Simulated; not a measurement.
**O_i (void) in C (Fd-3m): charge-transition levels and formation energies**

Aim: at which Fermi levels does O_i (void) in C (Fd-3m) change its charge? The model is a cell of 128 host atoms with 1 O put in.

Method: place-levels on PBEsol runs: charge-transition levels and formation energies with image-charge correction and potential alignment at the atomic sites; PAW set soft_1.

**Measured values to reproduce.**

For C, diamond (bulk crystal), “Enhanced Electron Emission Performance and Air‐Surface Stability in ScO‐Terminated Diamond for Thermionic Energy Converters” (2024, pmc:11600692) quotes earlier work: band gap (experimental band gap used as input) 5.47 eV [Literature experimental gap used as input, no source or temperature given; indirect gap …].

Report form: the programs' logs are mostly left out.

## (1) Starting point

The cell holds 129 atoms: 128 C and 1 O. Cell: a = 10.052 Å, b = 10.052 Å, c = 10.052 Å, α = 60.0°, β = 60.0°, γ = 60.0°. It derives from C (space group Fd-3m). Nearest the centre at fractional (0.188, 0.688, 0.688): O129 at 0.00 Å, C61 at 1.54 Å, C55 at 1.54 Å, C31 at 1.54 Å, C63 at 1.54 Å, C54 at 1.78 Å, C56 at 1.78 Å, C62 at 1.78 Å.

Screening for the image-charge correction: ε∞ = 5.87, ε0 = 5.87, from a response run on this crystal (DFPT, PBEsol) at that run's own cell.

The cell's shortest repeat is 10.1 Å.

## (2) Charge states

Levels follow from differences of total energies between charge states, each relaxed by itself.

Random displacements of about 0.05 Å break the site symmetry at the start, so that the relaxation can reach a distorted minimum if there is one. Forces are taken at one point at (¼, ¼, ¼). The cell holds 2 electrons more than the neutral one, with a uniform background that keeps it neutral on the whole.

The sampling was tested on the host first: at the k-points planned (1x1x1 shifted 0.25 0.25 0.25) its energy lies 0.034 eV an atom from the dense-mesh value, so the final energies take a denser sampling.

One of the inputs; charge, spin and start change from state to state.

qm2.relax/input.yaml reads:

```yaml
crystal:
  lattice:
    - [0.0, 1.77688093, 1.77688093]
    - [1.77688093, 0.0, 1.77688093]
    - [1.77688093, 1.77688093, 0.0]
  atoms:
    - { symbol: C, position: [0.0, 0.0, 0.0] }
    - { symbol: C, position: [0.25, 0.25, 0.25] }
  supercell: [4, 4, 4]
  defects: [{ interstitial: { symbol: O, position: [0.1875, 0.6875, 0.6875] } }]
total_charge: -2
basis:
  ecutwfc: 420
  xc_grid: 2
hamiltonian:
  xc: pbesol
  pseudopotentials: { kind: paw, paw: { folder: soft_1 }, xc_functional: pbe }
kpoints:
  mp_grid: { grid: [1, 1, 1], shift: [0.25, 0.25, 0.25] }
scf:
  occupations: { method: fixed }
  max_iter: 100
output:
  forces: true
  charged_corrections: { epsilon: 5.87, static_epsilon: 5.87 }
relax:
  f_tol: 0.02
  max_steps: 80
  random_displacement: { amplitude: 0.05, seed: 351 }
checkpoint:
  write: "../qm2.relax.run"
  compress: false
  write_wavefunctions: true
  write_every: 100000
```

Started as:

```bash
> dft run input.yaml --threads 4 --pin off --max-ram 7536MiB --backend cpu --events-out ev --progress --plain --runs-dir out
```

The relaxed structure is kept and the sampling changed to a 2×2×2 shifted mesh.

The run of this state that the levels use, under PBEsol:

qm2.point/input.yaml reads:

```yaml
crystal:
  checkpoint: "../qm2.relax.run"
  host: checkpoint
total_charge: -2
basis:
  ecutwfc: 420
  xc_grid: 2
hamiltonian:
  xc: pbesol
  pseudopotentials: { kind: paw, paw: { folder: soft_1 }, xc_functional: pbe }
kpoints:
  mp_grid: { grid: [2, 2, 2], shift: [0.5, 0.5, 0.5] }
scf:
  occupations: { method: fermi_dirac, width: 0.01 }
  max_iter: 100
output:
  forces: true
  eigenvalues: true
  charged_corrections:
    epsilon: 5.87
    static_epsilon: 5.87
    defect_position: [0.1875, 0.6875, 0.6875]
  eigenstates: { localisation: true }
  populations: true
  band_densities: [{ bands: [v1, v1] }, { bands: [c1, c1] }]
  write_density: true
  write_potential: true
  volumetric_format: npy
checkpoint:
  read: "../qm2.relax.run"
  write: "../qm2.point.run"
  compress: false
  write_wavefunctions: false
  write_every: 100000
```

Relaxations under PBEsol at one point at (¼, ¼, ¼); times on 4 threads of Arm Neoverse V1, shared host:

| charge | moment (μB) | occupations | outcome | steps | largest displacement against the far atoms (Å) | time |
| --- | --- | --- | --- | --- | --- | --- |
| −2 | 0 | fixed | converged | 18 | 1.28 | 4.2 min |
| −1 | 1 | fixed | converged | 16 | 1.09 | 7.8 min |
| 0 | 0 | fixed | converged | 25 | 1.10 | 6.1 min |
| −2 | 2 | fixed | converged | 20 | 1.10 | 10 min |

Single points under PBEsol at a 2×2×2 shifted mesh; times on 4 threads of Arm Neoverse V1, shared host:

| charge | moment (μB) | occupations | outcome | time |
| --- | --- | --- | --- | --- |
| −2 | 0 | fermi-dirac | converged | 2 min |
| −1 | 1 | fermi-dirac | converged | 4.4 min |
| 0 | 0 | fermi-dirac | converged | 2.1 min |
| −2 | 2 | fermi-dirac | converged | 4.1 min |

Distances (Å) from O129 to the nearest atoms after relaxation with PBEsol:

| charge | moment (μB) | 1. | 2. | 3. | 4. | 5. | 6. |
| --- | --- | --- | --- | --- | --- | --- | --- |
| −2 | 0 | C 1.28 | C 1.32 | C 1.90 | C 2.03 | C 2.03 | C 2.22 |
| −2 | 2 | C 1.28 | C 1.28 | C 1.87 | C 1.87 | C 2.11 | C 2.11 |
| −1 | 1 | C 1.28 | C 1.28 | C 1.87 | C 1.87 | C 2.11 | C 2.11 |
| 0 | 0 | C 1.27 | C 1.27 | C 1.87 | C 1.87 | C 2.11 | C 2.11 |

## (3) place-levels, PBEsol

A charged cell interacts with its images and the background, and its potential has another zero than the host's. place-levels removes the first by a point-charge model, screened by the static dielectric constant since the ions have relaxed around the charge, and the second by comparing potentials at atoms far from the defect.

The host is a run of the defect-free crystal in the same cutoffs, grids and k-points, so that basis and sampling errors cancel in part in the differences. The host is run in a cell of 2 atoms on a matching mesh. Its band edges are searched through the zone by a band path, so the gap is smaller than, or equal to, that on the mesh. Chemical potentials are energies per atom of O (O2 molecule), run with the same functional and cutoff.

levels.point.yaml reads:

```yaml
host:
  run: host.point.run
states: [qm2.point.run, qm1_M1.point.run, q0.point.run, qm2_M2.point.run]
geometry_from:
  qm2.point.run: qm2.relax.run
  qm1_M1.point.run: qm1_M1.relax.run
  q0.point.run: q0.relax.run
  qm2_M2.point.run: qm2_M2.relax.run
  host.point.run: host.relax.run
chemical_potentials:
  O:
    energy: -558.291301
    dataset: <sha256 of the dataset>
epsilon: 5.87
static_epsilon: 5.87
vertical:
  - { from: qm2.point.run, to: qm2.point_neutral.run }
  - { from: qm1_M1.point.run, to: qm1_M1.point_neutral.run }
  - { from: qm2_M2.point.run, to: qm2_M2.point_neutral.run }
```

Started as:

```bash
> dft place-levels levels.point.yaml -- --threads 4 --pin off --max-ram 7536MiB
```

The job ended after 0.69 s (4 threads of Arm Neoverse V1, shared host).

Levels between the charges placed, in eV above the valence top:

|  | gap (eV) | (0/−1) | (−1/−2) |
| --- | --- | --- | --- |
| PBEsol | 4.02 | 4.07 | 4.08 |

Corrections by state:

| charge | moment (μB) | image terms and alignment (eV) | band filling (eV) | ε used | over the lowest of its charge, as the program ranks them, band filling apart (eV) |
| --- | --- | --- | --- | --- | --- |
| 0 | 0.0 | 0.000 | - | - | 0.000 |
| −1 | 1.0 | 0.164 | -0.462 | 5.87 | 0.000 |
| −2 | 2.0 | 0.826 | -1.549 | 5.87 | 0.000 |
| −2 | 0.0 | 1.324 | - | 5.87 | 0.596 |

The charged structures listed were also run neutral, and place-levels reads from each pair, by the potential or the spins, how wide the charge is by which they differ; that can be the carrier of either run.

| charge | rms radius (Å) | spread where it is widest against the cell (Å) | wide from (Å) | reading |
| --- | --- | --- | --- | --- |
| −1 | 4.6 | 2.68 | 1.42 | wide |
| −2 | 5.3 | 3.10 | 1.42 | wide |

The neutral runs of these pairs need not share the spin of the lowest neutral state, and very wide values only mean spread over the cell.

From the program's caveats on the states, each cut to its opening words:

- charge −1 (1 μB): it parts from the run at its places by a charge that spreads by about 2.7 Å along one vector (1.4 Å or more is wide), by its potential at epsilon 5.87, taken [...]
- charge −1 (1 μB): a band-filling correction moves a carrier to the host's band edge, which changes its energy by -0.462 eV
- charge −2 (2 μB): it parts from the run at its places by a charge that spreads by about 3.1 Å along one vector (1.4 Å or more is wide), by its potential at epsilon 5.87, taken [...]
- charge −2 (2 μB): a band-filling correction moves a carrier to the host's band edge, which changes its energy by -1.549 eV
- charge −2 (2 μB): its moments are held at its close (magnetization.spin_locking), by a field of 0.097 eV a Bohr magneton, and its energy and levels are of the state that this [...]
- charge −2: it parts from the run at its places by a charge that spreads by about 2 Å along one vector (1.4 Å or more is wide), by its potential at epsilon 5.87, taken for [...]
- charge −2: the far atoms show a dipole or second moment of the defect's charge, for which the correction takes or leaves out 0.231 eV: further moments aren't read, and [...]

Formation energies (eV), elemental references (Δμ(O) = 0.00 eV):

| charge | Fermi level at the valence top | at the conduction bottom |
| --- | --- | --- |
| 0 | 7.22 | 7.22 |
| −1 | 11.29 | 7.27 |
| −2 | 15.37 | 7.33 |

## (4) The same at the relaxations' own k-points

The relaxations' own energies give the levels at their sampling, for comparison.

levels.relax_mesh.yaml reads:

```yaml
host:
  run: host.relax.run
states: [qm2.relax.run, qm1_M1.relax.run, q0.relax.run, qm2_M2.relax.run]
chemical_potentials:
  O:
    energy: -558.291301
    dataset: <sha256 of the dataset>
```

Started as:

```bash
> dft place-levels levels.relax_mesh.yaml -- --threads 4 --pin off --max-ram 7536MiB
```

Elapsed: 0.22 s, on 4 threads.

Levels between neighbouring charges, in eV above the valence top:

|  | gap (eV) | (0/−1) | (−1/−2) |
| --- | --- | --- | --- |
| one point at (¼, ¼, ¼) | 4.01 | 4.33 | 4.70 |
| a 2×2×2 shifted mesh | 4.02 | 4.07 | 4.08 |

Going from one point at (¼, ¼, ¼) to a 2×2×2 shifted mesh moves formation energies against the elements by up to 0.48 eV; band-filling terms, which differ between samplings, are in these energies.

## (5) Results

* gap of the host: 4.02 eV (PBEsol)
* level (0/minus 1): 4.07 eV above the valence top, past the conduction bottom (4.53 eV above the valence top without the band-filling term)
* level (minus 1/minus 2): 4.08 eV above the valence top, past the conduction bottom (5.17 eV above the valence top without the band-filling term)
* lowest of the charges placed, just above the valence top (0.02 eV): 0
* lowest of the charges placed, just below the conduction bottom (0.02 eV): 0
* lowest formation energy at mid-gap of the charges run, elemental references: 7.22 eV

Of the charges placed (−2, −1 and 0), 0 is the lowest from 0.02 eV above the valence top to 0.02 eV below the conduction bottom, a gap of 4.02 eV. Charges above 0 were not placed, so these runs say nothing of levels that involve them. States placed: 0 at 0 μB; −1 at 1 μB; −2 at 2 μB and 0 μB. Other spin states or structures, where not listed, weren't placed. The program finds carriers beyond a band edge of the host and adds a band-filling term at charge −2 (-1.55 eV) and −1 (-0.46 eV); steps to such a charge show no bound level, and a defect level inside a band would be read the same way. At charge −2, −1 and 0 the atom put in ends up to 1.3 Å from its starting place, so the name tells the start alone and the levels can join different sites. O is taken at its element; compounds, which aren't counted here, bound the chemical potentials and would shift these formation energies. Going from one point at (¼, ¼, ¼) to a 2×2×2 shifted mesh moves formation energies against the elements by up to 0.48 eV; band-filling terms, which differ between samplings, are in these energies. What this leaves open: PBEsol makes the gap too small and tends to spread out bound carriers; where a gas molecule sets a chemical potential or the host's formation energy, its binding is uncorrected; force components of up to 0.54 eV/Å remain in a run at the final settings.

Comparison with the measured values:

| quantity | measured | PBEsol |
| --- | --- | --- |
| band gap (least gap of the host) (eV) | 5.47 | 4.02 (-1.45 eV) |

Measured values from pmc:11600692 (2024).

**Verdict.** The band gap is off by -1.45 eV: a clear miss. Local and semilocal functionals usually give gaps below the measured ones. Zero-point and thermal motion shift the measured gap.

[Logs are printed without paths, hosts, clocks, repeated set-up lines and the standing remarks that a program may print on its own settings, such as how far it seeks lower states.]

[Hosts, paths, dates, database ids (printed as entryN), source tags and the programs' standing remarks are cut or masked in the printed files.]

[Where a table of states has a column of steps, it counts the stored structures, which are thinned; the runs took as many ionic steps or more.]

[A defect's name tells the site on which it was built; relaxed atoms can leave that site.]

[For some hosts the program warned that the k-mesh of the response run may be too coarse for force constants and the static dielectric constant; such warnings are not shown here.]
